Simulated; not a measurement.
## The energy per atom of Na4Ti5O12 (P-3)

The structure is trigonal, space group P-3 (No. 147). The conventional cell has a = 5.314 Å, b = 5.314 Å, c = 9.539 Å, α = 90.00°, β = 90.00°, γ = 120.00°. Nearest to Na lie 6 O at 2.30 to 2.65 Å. Na has 6 O at 2.33 to 2.40 Å nearest. Ti has 6 O at 1.89 to 2.09 Å nearest. Nearest to Ti lie 6 O at 1.95 Å. Nearest to Ti lie 6 O at 1.83 to 2.16 Å. Nearest to O lie 3 Ti at 1.89 to 2.16 Å and 1 Na at 2.33 Å. Farther neighbours and most contacts between anions are not listed.

| Quantity | Value |
| --- | --- |
| method | plane-wave PAW DFT, r2SCAN; relaxation of a reference phase for chemical potentials; PAW set soft_1 |
| program | unnamed code |
| settings | cutoff 500 eV, 6×6×3 k-mesh, smearing width 0.01 eV, PAW set soft 1 |
| cost | 1 run, 82 s in all on 4 threads of Arm Neoverse V1, shared host (the runs of this entry) |
| formation energy from Na (bcc), Ti (hcp) and O (O2 molecule) | -2.984 eV/atom |
| volume per atom, start and end | 11.12 and 11.11 Å³ |
| cell vectors at the end, lengths | 5.314, 5.314, 9.539 Å |

The cell shrank by 0.1 % in volume. From the first step to the last the energy fell by 0.006 eV, across changes of basis, and the largest move was 0.018 Å (Na1 and 1 other atom alike).

[Hosts, paths, dates, database ids (printed as entryN), source tags and the programs' standing remarks are cut or masked in the printed files.]
